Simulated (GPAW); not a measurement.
AgO (I4_1/a), O K edge of atom 9, with 2 Ag at 2.02 Å and 1 Ag at 2.17 Å (distorted pyramidal, site symmetry 1). Method: GPAW, LDA, excited-electron core hole (neutral cell), 16-atom cell with 6.6 Å between holes, 4×4×4 k points, dipole transitions, Gaussian full width 0.9 eV up to 4 eV, rising linearly to 3.5 eV at 25 eV.

```
Ag O
1.0
    -3.41650    3.41650    4.56100
     3.41650   -3.41650    4.56100
     3.41650    3.41650   -4.56100
Ag O
8 8
Direct
  0.37500 0.12500 0.75000
  0.37500 0.62500 0.75000
  0.37500 0.62500 0.25000
  0.87500 0.62500 0.25000
  0.87500 0.62500 0.75000
  0.87500 0.12500 0.75000
  0.87500 0.12500 0.25000
  0.37500 0.12500 0.25000
  0.74200 0.39920 0.81680
  0.67520 0.99200 0.84280
  0.58240 0.92520 0.18320
  0.14920 0.83240 0.15720
  0.00800 0.85080 0.68320
  0.07480 0.25800 0.65720
  0.16760 0.32480 0.31680
  0.60080 0.41760 0.34280
```

Energy from the lowest empty level; a common scale on which the isotropic spectrum has a mean of 1 over the first 20 eV.

```csv
E (eV),curve 1,curve 2
-2.0,0.00,0.00
-1.5,0.00,0.00
-1.0,0.03,0.01
-0.5,0.53,0.28
0.0,2.39,1.36
0.5,2.79,1.78
1.0,1.14,0.83
1.5,0.27,0.31
2.0,0.26,0.48
2.5,0.53,0.83
3.0,0.79,1.04
3.5,0.85,1.06
4.0,0.95,1.28
4.5,1.02,1.35
5.0,1.03,1.31
5.5,1.06,1.47
6.0,1.10,1.45
6.5,1.13,1.26
7.0,1.28,1.23
7.5,1.28,1.19
8.0,1.15,1.09
8.5,1.16,1.06
9.0,1.26,1.05
9.5,1.28,0.99
10.0,1.22,0.91
10.5,1.12,0.82
11.0,1.00,0.75
11.5,0.90,0.71
12.0,0.88,0.72
12.5,0.95,0.76
13.0,1.07,0.81
13.5,1.15,0.85
14.0,1.16,0.86
14.5,1.13,0.85
15.0,1.07,0.84
15.5,1.02,0.84
16.0,0.97,0.84
16.5,0.94,0.85
17.0,0.90,0.87
17.5,0.86,0.89
18.0,0.82,0.93
18.5,0.78,0.97
19.0,0.73,1.00
19.5,0.68,1.01
20.0,0.65,1.00
20.5,0.63,0.96
21.0,0.64,0.92
21.5,0.66,0.87
22.0,0.68,0.83
22.5,0.70,0.80
23.0,0.69,0.78
23.5,0.67,0.77
24.0,0.64,0.76
24.5,0.60,0.76
25.0,0.58,0.76
25.5,0.57,0.78
26.0,0.57,0.79
26.5,0.60,0.81
27.0,0.65,0.83
27.5,0.71,0.84
28.0,0.77,0.85
28.5,0.83,0.84
29.0,0.89,0.83
29.5,0.94,0.82
30.0,0.98,0.81
30.5,1.02,0.80
31.0,1.06,0.80
31.5,1.10,0.81
32.0,1.14,0.84
```

The curves are for the electric vector along different Cartesian axes of the cell as given, averaged over the symmetry-equivalent atoms. Which is which?

Curve 1: along z (c), main maxima 0.3 eV (3.03), 7.3 eV (1.31) and 9.3 eV (1.29). Curve 2: along x (⊥ c) (the other in-plane axis gives the same curve within 3 %), main maxima 0.4 eV (1.85), 4.3 eV (1.36) and 5.7 eV (1.50). A K edge sees empty p states on the absorber. Each direction probes the empty orbitals that point along it. The unit cell's mesh shows no gap over 0.35 eV. That is right for a metallic compound; for a small-gap or correlated insulator it would be the fault of the functional or of the assumed magnetic order, and the hole would be screened too well. The mesh is coarse (0.33 Å⁻¹ between points), so small maxima may be mesh ripples.

Run times and hardware (GPAW, LDA, AgO, 16 atoms, cutoff 500 eV), all on 4 MPI ranks of Intel Xeon 6975P-C (Granite Rapids), shared host:

| run | k-mesh | spectrum's k-mesh | empty bands | core hole | wall time |
| --- | --- | --- | --- | --- | --- |
| SCF | 3×3×3 | – | – | – | 48 s |
| core-level spectrum | 4×4×4 | 4×4×4 | 129 | XCH | 5.1 min |

[Banner, clock and machine lines of the logs are left out without a mark of their own.]

[Logs are printed without paths, hosts, clocks, repeated set-up lines and the standing remarks that a program may print on its own settings, such as how far it seeks lower states.]

[Hosts, paths, dates, database ids (printed as entryN), source tags and the programs' standing remarks are cut or masked in the printed files.]

[Lists of maxima count a maximum above −3 eV only where it reaches 4 % of the highest in the window and stands out from its surroundings by 2 % of it (1.5 % where it reaches 55 %); shoulders and weaker maxima are passed over, and of the rest the first, up to two pre-edge ones and the few strongest are named.]
